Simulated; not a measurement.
## CeAlGe: Hubbard U from linear response

Wanted: U for Ce in CeAlGe without fitting to experiment.

Calculated with an electronic-structure code; functionals named at each step; plane waves, U on orthogonalised atomic orbitals unless named otherwise, collinear spin, no spin–orbit coupling.

In doubt: a part-filled 4f shell, where there is one, can sit in one of many states, so energies may not be the lowest and differences between runs may mislead; too few empty bands were carried (step 4), so the values of those runs are not to be relied on.

## 1. Starting point

It takes space group I4_1md (No. 109, tetragonal). The conventional cell has a = 4.270 Å, b = 4.270 Å, c = 14.866 Å, α = 90.00°, β = 90.00°, γ = 90.00°. Ce has 6 Ge at 3.26 to 3.28 Å and 6 Al at 3.27 Å nearest. Nearest to Al lie 3 Ge at 2.46 to 2.48 Å and 6 Ce at 3.27 Å. Nearest to Ge lie 3 Al at 2.46 to 2.48 Å and 6 Ce at 3.26 to 3.28 Å. Farther neighbours are not listed.

Coordinates:

```cif
data_structure
_symmetry_space_group_name_H-M 'P 1'
_symmetry_Int_Tables_number 1
_cell_length_a 8.0229
_cell_length_b 8.0229
_cell_length_c 8.0229
_cell_angle_alpha 149.133
_cell_angle_beta 149.133
_cell_angle_gamma 44.215
_cell_volume 135.53
loop_
_atom_site_label
_atom_site_type_symbol
_atom_site_fract_x
_atom_site_fract_y
_atom_site_fract_z
_atom_site_occupancy
Ce1 Ce 0.58183 0.58183 0.00000 1
Ce2 Ce 0.33183 0.83183 0.50000 1
Al3 Al 0.16543 0.16543 0.00000 1
Al4 Al 0.91543 0.41543 0.50000 1
Ge5 Ge 0.99974 0.99974 0.00000 1
Ge6 Ge 0.74974 0.24974 0.50000 1
```

The cell comes from a database of computed structures, and need not be the one that the compound takes in experiment.

Open 4f shells have many stationary orbital fillings and no spin–orbit coupling acts here, so energy differences of a few meV can stem from the filling and not from the order.

## 2. Choosing the state

The response depends on the magnetic state, so a state is chosen first, with a typed U.

2 starts were run under PBE with U = 6.12 eV on Ce f, ortho-atomic projectors; the lowest per atom is taken, and its run is shown. Energies are taken at zero occupation width.

File input.yaml:

```yaml
crystal:
  lattice:
    - [-2.135036255, 2.135036255, 7.43306395]
    - [2.135036255, -2.135036255, 7.43306395]
    - [2.135036255, 2.135036255, -7.43306395]
  atoms:
    - { symbol: Ce, position: [0.58183096, 0.58183096, 0.0], spin: 1.0 }
    - { symbol: Ce, position: [0.33183096, 0.83183096, 0.5], spin: 1.0 }
    - { symbol: Al, position: [0.16543332, 0.16543332, 0.0] }
    - { symbol: Al, position: [0.91543332, 0.41543332, 0.5] }
    - { symbol: Ge, position: [0.99973572, 0.99973572, 0.0] }
    - { symbol: Ge, position: [0.74973572, 0.24973572, 0.5] }
magnetization:
  spin_polarized: true
kpoints:
  mp_grid: { grid: [10, 10, 10] }
hamiltonian:
  xc: pbe
  hubbard:
    sites: [{ species: Ce, l: f, u_eff: 6.12 }]
    projectors: ortho-atomic
scf:
  occupations: { method: fermi_dirac, width: 0.1 }
output:
  eigenvalues: true
```

Command:

```bash
> dft run input.yaml --threads 8 --pin off --max-ram 14336MiB --backend cpu --events-out ev --progress --plain --runs-dir out
```

Numbers of over 12 decimals in the logs are rounded to 6 here.

The program printed:

```text
basis.fft_grid_basis auto: the FFT boxes are laid along the combinations [[1, 0, 1], [0, 1, 1], [0, 0, 1]] of the cell's own vectors, 4.270, 4.270 and 8.023 Å long. The dense box has 30×30×54 points. Along the cell's own vectors, as sized, it would have 54×54×54, 3.24 times as many. Of the 8 symmetry operations that the crystal satisfies within crystal.symmetry.tolerance (time reversal apart; of a slab, those that ke [...]
band count auto-derived: 48 (N_el = 58.0; filled up to band 29; 36 by the electrons, moments and atoms)
Engine: dft, aarch64-unknown-linux-gnu
Pseudopotentials: kind: paw
Pseudopotential: Ce, paw, valence charge 12, recommended cutoff 420 eV (normal), Ce.paw
Pseudopotential: Al, paw, valence charge 3, recommended cutoff 420 eV (normal), Al.paw
Pseudopotential: Ge, paw, valence charge 14, recommended cutoff 420 eV (normal), Ge.paw
Functional definition: PBE
  parameter kappa = 0.804
  parameter beta = 0.066725
  exchange = pbe_x(kappa = kappa, mu = beta*pi^2/3)
  correlation = pbe_c(beta = beta)
Crystal: 6 atoms, lattice volume = 135.531 Å³
Basis set: ecut = 420 eV, 2609 PW (Γ), FFT grids on a1+a3, a2+a3, a3
Bands: 53, of which v1, the nominal top of the filled ones, is band 29 counted from 1 (28 counted from 0)
Symmetry: 8 space group operations
Space group: I41md (ITA 109), of the structure as read, at distance tolerance 5.1e-5 Å
Magnetic group: BNS 109.239 (UNI 899), of the structure as read, at distance tolerance 5.1e-5 Å
k-points: 102 of 1000 (time reversal used)
Non-local potential: Ce, projectors of the file, l = 0: 3, l = 1: 2, l = 2: 2, l = 3: 3
[...]
Absolute magnetization: 2.1456 μB (∫|ρ↑−ρ↓|, with the PAW one-centre terms)
Spin contamination: 0.0444 ħ² per cell (⟨S²⟩ above its minimum at these occupations)
Per-site moments (μB) at R_I (Å): [(0.990559, 1.343397), (0.990559, 1.343397), (-0.0023585, 1.016104), (-0.0023585, 1.016104), (-0.00848048, 1.016104), (-0.00848048, 1.016104)]
Free energy (F): -22818.778475 eV
Harris-Foulkes:  -22818.778475 eV  (|F-HF|=2.86e-9)
Internal energy: -22818.742051 eV  (E = F + TS)
E sigma→0 (E₀):  -22818.760263 eV
Entropy (-TS):   -0.036424 eV (-6.071 meV/atom)
Fermi energy:    11.335366 eV
--- Per-component energies (eV) ---
  E_band       = -270.498316
  E_kinetic    = 1008.068592
  E_local      = -5884.350404  (includes V_loc(G=0)·N_el)
  E_nonlocal   = 779.971298
  E_hartree    = 2539.762961
  E_xc         = -676.843662
  E_vxc        = -682.558460  (∫ρ·V_xc dr)
  E_hubbard    = 0.346727  (on-site DFT+U / exact-exchange correction)
  E_vhub       = -5.628933  (the Hubbard potential's part of the band-sum identity)
  E_paw        = -15934.789091  (= ΣΔE_a)
  E_vpaw       = -565.527976  (= ΣTr[D̂ρ^β])
  E_aug_tail   = 0.000655  (compensation charges beyond the density's cutoff)
  E_ewald      = -4650.909127
  E_smearing   = -0.036424  (= −TS)
  E_closure    = -0.000000  (closes the sum)
  Σ components = -22818.778475   (vs F -22818.778475, Δ=0.00e0)
--- Band table (eV; the first three rows and the last of 204) ---
  k-point 0 ↑: bands = [... 25 lower, 9.0460, 9.5338, 9.8511, 9.8511, 10.5888, 11.7035, 11.8400, 12.9160, ... 20 higher]
  k-point 1 ↑: bands = [... 25 lower, 9.0440, 9.4329, 9.8105, 10.4693, 10.8741, 11.7077, 11.9060, 12.2511, ... 20 higher]
  k-point 2 ↑: bands = [... 25 lower, 8.3936, 9.2708, 9.7152, 10.7595, 11.2534, 11.3767, 11.8529, 12.1666, ... 20 higher]
  k-point 101 ↓: bands = [... 25 lower, 9.7932, 9.8631, 9.8631, 13.1122, 13.1122, 13.1868, 13.1868, 13.6206, ... 20 higher]
Occupation matrices written to <dir>
[key lines of the parts left out:]
SCF converged after 14 iterations (7 of them in the search for the orbital order of the open f shells)
Magnetization: 2.0191 μB (30.0095 up, 27.9905 down)
```

It took 2.7 min on 8 threads of Arm Neoverse N1, shared host; peak memory 1.8 GiB; 18 min of CPU time.

| start | atoms | final state | energy (meV an atom) |
| --- | --- | --- | --- |
| parallel ++ | 6 | ferromagnetic | 0.0 |
| compensated +− | 6 | antiferromagnetic | 0.1 |

Spin moment in the sphere by atom:

| atom | spin moment in the sphere (μB) |
| --- | --- |
| Ce1 | 0.991 |
| Ce2 | 0.991 |
| Al3 | -0.002 |
| Al4 | -0.002 |
| Ge5 | -0.008 |
| Ge6 | -0.008 |

Spin density of the compensated +− start:

Spin density in the ac plane of the conventional cell at fractional y = 0.000, with atoms of Ce and Al and Ge within 0.2 Å of it.

Ten even steps from '_' (-1.1 e/Å³) to '@' (1.1 e/Å³), each cell a mean:
```
============================
============================
============================
========++++====++++++======
============================
++==========================
++========================++
++++++================++++++
++++======================++
==============++============
==========++++++++==========
======++++++====++++++======
==++++++++========++++++++==
====++++++==========++++++==
++++++==================++++
@@##++==================**%%
%%**++==================++##
============================
++++++================++++++
++==========++++==========++
============================
======++++--..__::==++++====
====++++++==::..--==++++====
++==========++++============
```
Columns run along a (4.3 Å), rows up along c (14.9 Å), edges of the conventional cell, whose origin can differ from the input's. Atoms in or near the plane, at fractional coordinates: Ce at (0.00, 0.33), Ce at (0.50, 0.08), Al at (0.00, 0.92), Al at (0.50, 0.67), Ge at (0.00, 0.75), Ge at (0.50, 0.50).

## 3. PBE

A run without U, to see what the plain functional makes of this start.

File input.yaml:

```yaml
crystal:
  lattice:
    - [-2.135036255, 2.135036255, 7.43306395]
    - [2.135036255, -2.135036255, 7.43306395]
    - [2.135036255, 2.135036255, -7.43306395]
  atoms:
    - { symbol: Ce, position: [0.58183096, 0.58183096, 0.0], spin: 1.1 }
    - { symbol: Ce, position: [0.33183096, 0.83183096, 0.5], spin: 1.1 }
    - { symbol: Al, position: [0.16543332, 0.16543332, 0.0] }
    - { symbol: Al, position: [0.91543332, 0.41543332, 0.5] }
    - { symbol: Ge, position: [0.99973572, 0.99973572, 0.0] }
    - { symbol: Ge, position: [0.74973572, 0.24973572, 0.5] }
magnetization:
  spin_polarized: true
kpoints:
  mp_grid: { grid: [11, 11, 11] }
hamiltonian:
  xc: pbe
scf:
  occupations: { method: fermi_dirac, width: 0.1 }
output:
  eigenvalues: true
```

The program printed:

```text
[...]
Crystal: 6 atoms, lattice volume = 135.531 Å³
Basis set: ecut = 420 eV, 2609 PW (Γ), FFT grids on a1+a3, a2+a3, a3
Bands: 48, of which v1, the nominal top of the filled ones, is band 29 counted from 1 (28 counted from 0)
Symmetry: 8 space group operations
[...]
k-points: 126 of 1331 (time reversal used)
[...]
Starting moments: Σ|m| = 2.2 μB on 2 of 6 sites
[...]
SCF iter   1: F=—  HF=-22821.707345 eV  |F-HF|=—  |Δ(HF+E_count)|=         —  Δρ=6.67e-2 (↑5.78e-2 ↓6.67e-2)  dr2=9.10e0  dr2_m=5.47e-1  M=1.085 μB ∫|m|=1.093 μB  β_m=0.30  ethr=3.10e-3  ⟨swp⟩=6.0  Hψ=50349  notcnv=0
[...]
SCF iter  14: F=-22819.939802 eV  HF=-22819.939802 eV  |F-HF|=4.15e-10  |Δ(HF+E_count)|=   6.93e-9  Δρ=8.19e-7 (↑8.19e-7 ↓2.35e-7)  dr2=8.58e-10  dr2_m=2.50e-10  M=1.796 μB ∫|m|=1.829 μB  ethr=1.61e-11  ⟨swp⟩=1.0  Hψ=34160  notcnv=0
SCF 1 converged in 14 iterations: F = -22819.939802 eV  dr2 = 8.58e-10
[...]
the search or the solves at the SCF's close seem to have found levels that the self-consistency loop had missed (the run counts 1). By its estimate they hold under 1e-12 electrons; where the run keeps them, the occupations were computed again with them
SCF converged after 14 iterations
Magnetization: 1.7964 μB (29.8982 up, 28.1018 down)
Absolute magnetization: 1.8302 μB (∫|ρ↑−ρ↓|, with the PAW one-centre terms)
[...]
Per-site moments (μB) at R_I (Å): [(0.784059, 1.343397), (0.784059, 1.343397), (0.010913, 1.016104), (0.010913, 1.016104), (-0.00379286, 1.016104), (-0.00379286, 1.016104)]
Free energy (F): -22819.939802 eV
[...]
Internal energy: -22819.509368 eV  (E = F + TS)
E sigma→0 (E₀):  -22819.724585 eV
Entropy (-TS):   -0.430434 eV (-71.739 meV/atom)
Fermi energy:    11.104861 eV
[...]
--- Band table (eV; the first three rows and the last of 252) ---
  k-point 0 ↑: bands = [... 25 lower, 9.7108, 9.7108, 10.5241, 10.8352, 10.8705, 11.1728, 11.2719, 11.2719, ... 15 higher]
  k-point 1 ↑: bands = [... 25 lower, 9.6937, 10.1822, 10.6634, 10.8685, 10.9815, 11.1563, 11.2329, 11.2687, ... 15 higher]
  k-point 2 ↑: bands = [... 25 lower, 9.6400, 10.6215, 10.8287, 10.8733, 11.0385, 11.1202, 11.1482, 11.3205, ... 15 higher]
  k-point 125 ↓: bands = [... 25 lower, 9.7250, 9.9243, 10.4178, 11.4300, 11.4820, 11.6245, 11.6712, 11.8001, ... 15 higher]
```

Run time: 95 s. Hardware: 8 threads; peak memory 1.5 GiB; 11 min of CPU time.

Numbers from this step:

| Item | Value |
| --- | --- |
| magnetization | 1.796 μB |
| final state | ferromagnetic |
| largest moment | 0.784 μB |

## 4. PBE, one cell

The cheapest recipe shifts the site in the one cell.

input.yaml: that of step 3 with these lines changed.

```diff
@@ -15,5 +15,8 @@
 kpoints:
-  mp_grid: { grid: [11, 11, 11] }
+  mp_grid: { grid: [9, 9, 9] }
 hamiltonian:
   xc: pbe
+  hubbard:
+    sites: [{ species: Ce, l: f, u_eff: linear-response }]
+    projectors: ortho-atomic
 scf:
```

The program printed:

```text
[...]
davidson cushion auto → on  (block headroom 6 < Hubbard manifold empty extent 14; pin scf.eigensolver.cushion to override)
LR-U cycle 1: input U_eff = [0.000, 0.000] eV
Crystal: 6 atoms, lattice volume = 135.531 Å³
Basis set: ecut = 420 eV, 2609 PW (Γ), FFT grids on a1+a3, a2+a3, a3
Bands: 37, of which v1, the nominal top of the filled ones, is band 29 counted from 1 (28 counted from 0)
Symmetry: 8 space group operations
[...]
k-points: 75 of 729 (time reversal used)
[...]
Starting moments: Σ|m| = 2.2 μB on 2 of 6 sites
[...]
iter 1 solved again at ethr=3.88e-2 eV; its pass at ethr=1.00e-1 eV (dr2=2.25e1 eV) is discarded
[...]
SCF iter   9: F=—  HF=-22818.731038 eV  |F-HF|=—  |Δ(HF+E_count)|=   5.54e-1  Δρ=3.72e-2 (↑3.72e-2 ↓3.52e-2)  dr2=6.16e0  dr2_m=4.77e-1  M=3.415 μB ∫|m|=3.596 μB  β_m=0.30  ethr=1.09e-2  ⟨swp⟩=2.1  Hψ=12314  notcnv=0
[...]
spin-set hold released at iteration 9 (site moments contracting): the magnetisation degrees of freedom join the quasi-Newton model from the next iteration; the mixer history was flushed
SCF iter  10: F=—  HF=-22819.415451 eV  |F-HF|=—  |Δ(HF+E_count)|=   6.84e-1  Δρ=7.96e-2 (↑7.96e-2 ↓2.61e-2)  dr2=4.92e0  dr2_m=3.30e0  M=1.427 μB ∫|m|=1.452 μB  β_m=0.25  ethr=1.06e-2  ⟨swp⟩=4.2  Hψ=14612  notcnv=0  defer=536
[...]
SCF iter  14: F=—  HF=-22819.930392 eV  |F-HF|=—  |Δ(HF+E_count)|=   1.56e-2  Δρ=1.08e-3 (↑8.63e-4 ↓1.08e-3)  dr2=4.01e-3  dr2_m=2.77e-4  M=1.864 μB ∫|m|=1.906 μB  β_m=0.87  ethr=1.32e-5  ⟨swp⟩=5.9  Hψ=33338  notcnv=0
eigensolver tolerance schedule: the retry pair's looser diagonalisation over-reported the residual by 0.91 of it (diagonalisation noise at 0.96 of the residual, at the tolerance the schedule requests for it); recorded, not acted on — ethr = c·dr2/N_el stays at c = 1.0e-1
SCF iter  15: F=—  HF=-22819.931291 eV  |F-HF|=—  |Δ(HF+E_count)|=   8.99e-4  Δρ=1.44e-3 (↑1.44e-3 ↓2.06e-4)  dr2=3.31e-3  dr2_m=6.52e-4  M=1.791 μB ∫|m|=1.828 μB  β_m=0.93  ethr=6.92e-6  ⟨swp⟩=4.8  Hψ=14559  notcnv=0
[...]
SCF iter  35: F=-22819.931554 eV  HF=-22819.931554 eV  |F-HF|=0.00e0  |Δ(HF+E_count)|=  3.64e-11  Δρ=4.30e-8 (↑4.30e-8 ↓1.18e-8)  dr2=1.19e-12  dr2_m=5.78e-13  M=1.796 μB ∫|m|=1.829 μB  ethr=1.00e-12  ⟨swp⟩=2.5  Hψ=12380  notcnv=0
the highest band holds 7.471e-2 of 1 at k-index 55 (spin ↑), k = (0.2222, 0.2222, -0.2222), over the threshold 1e-3 (by scf.eigensolver.empty_state_threshold) — raise scf.n_extra_bands (try 43 bands in all)
SCF 1 converged in 35 iterations: F = -22819.931554 eV  dr2 = 1.19e-12
[...]
Symmetry: 4 space group operations
k-points: 125 of 729 (time reversal used)
[...]
Starting moments: Σ|m| = 2.2 μB on 2 of 6 sites; this step starts from the density that it was given
[...]
eigensolver tolerance schedule calibrated: the retry pair's looser diagonalisation under-reported the residual by θ = 0.49 (0.19/decade); ethr = c·dr2/N_el runs at the constant in force after the calibration composes with the one it found (an armed cap, an earlier calibration), c = 2.7e-2
[...]
SCF 2 converged in 29 iterations: F = -22819.917627 eV  dr2 = 3.70e-13
[...]
SCF 3 converged in 28 iterations: F = -22819.945508 eV  dr2 = 5.90e-12
LR-U cycle 1: largest |computed − input| of the U and V asked for = 5.6441 eV
LR-U result after 1 cycle(s), on one cell, whose images are shifted too, at d_alpha = 0.0125 eV:
  orbit [0, 1]: n₀ = 1.1152, χ₀ = -3.0415 eV⁻¹, χ = -0.1657 eV⁻¹, U = 5.644 eV (written back: yes)
Signs of the perturbation — the screened responses to the two lie 0.02 % off their mean on orbit [0, 1]
[...]
SCF 4 converged in 16 iterations: F = -22818.806674 eV  dr2 = 4.08e-8
[...]
SCF converged after 16 iterations
Magnetization: 2.0196 μB (30.0098 up, 27.9902 down)
Absolute magnetization: 2.1452 μB (∫|ρ↑−ρ↓|, with the PAW one-centre terms)
[...]
Per-site moments (μB) at R_I (Å): [(0.989363, 1.343397), (0.989363, 1.343397), (-0.00219525, 1.016104), (-0.00219525, 1.016104), (-0.00844049, 1.016104), (-0.00844049, 1.016104)]
Free energy (F): -22818.806674 eV
[...]
Internal energy: -22818.768976 eV  (E = F + TS)
E sigma→0 (E₀):  -22818.787825 eV
Entropy (-TS):   -0.037698 eV (-6.283 meV/atom)
Fermi energy:    11.335183 eV
[...]
--- Band table (eV; the first three rows and the last of 150) ---
  k-point 0 ↑: bands = [... 25 lower, 9.0454, 9.5320, 9.8472, 9.8472, 10.5884, 11.6866, 11.8189, 12.8787, ... 4 higher]
  k-point 1 ↑: bands = [... 25 lower, 8.9991, 9.3956, 9.8018, 10.5907, 10.9261, 11.6882, 11.7995, 12.1231, ... 4 higher]
  k-point 2 ↑: bands = [... 25 lower, 8.4342, 9.1978, 9.6857, 10.6003, 11.1787, 11.4364, 12.0565, 12.0766, ... 4 higher]
  k-point 74 ↓: bands = [... 25 lower, 9.8216, 9.8909, 10.6659, 12.2847, 12.2869, 13.2488, 13.5007, 13.7980, ... 4 higher]
Occupation matrices written to <dir>
```

Run time: 8.9 min. Hardware: 8 threads; peak memory 1.7 GiB.

The response of each shell:

| site | electrons | χ₀ (1/eV) | χ (1/eV) | U (eV) |
| --- | --- | --- | --- | --- |
| Ce1 and 1 alike | 1.115 | -3.042 | -0.1657 | 5.64 |

For Ce1 the on-site elements alone give 1/χ₀ − 1/χ = 5.71 eV, the inverses of the full matrices 5.27 eV, and the program reports 5.64 eV, after an interpolation towards a dense mesh that it makes on unshifted meshes and on single cells of several shells. The state, moments and gap printed next belong to the closing SCF at this U.

Numbers from this step:

```
magnetization  : 2.02 μB
final state    : ferromagnetic
largest moment : 0.989 μB
```

U on Ce is 5.64 eV. All images of the site are shifted together here, so the value is not converged.

[end of part 1 of 2]

[Logs and program files are shortened in this print: banners, set-up blocks, solver, clock and traceback lines can be left out without a mark of their own.]

[Logs are printed without paths, hosts, clocks, repeated set-up lines and the standing remarks that a program may print on its own settings, such as how far it seeks lower states.]

[Hosts, paths, dates, database ids (printed as entryN), source tags and the programs' standing remarks are cut or masked in the printed files.]

[Where a cell is said to come from a database of computed structures, the database is the Materials Project.]
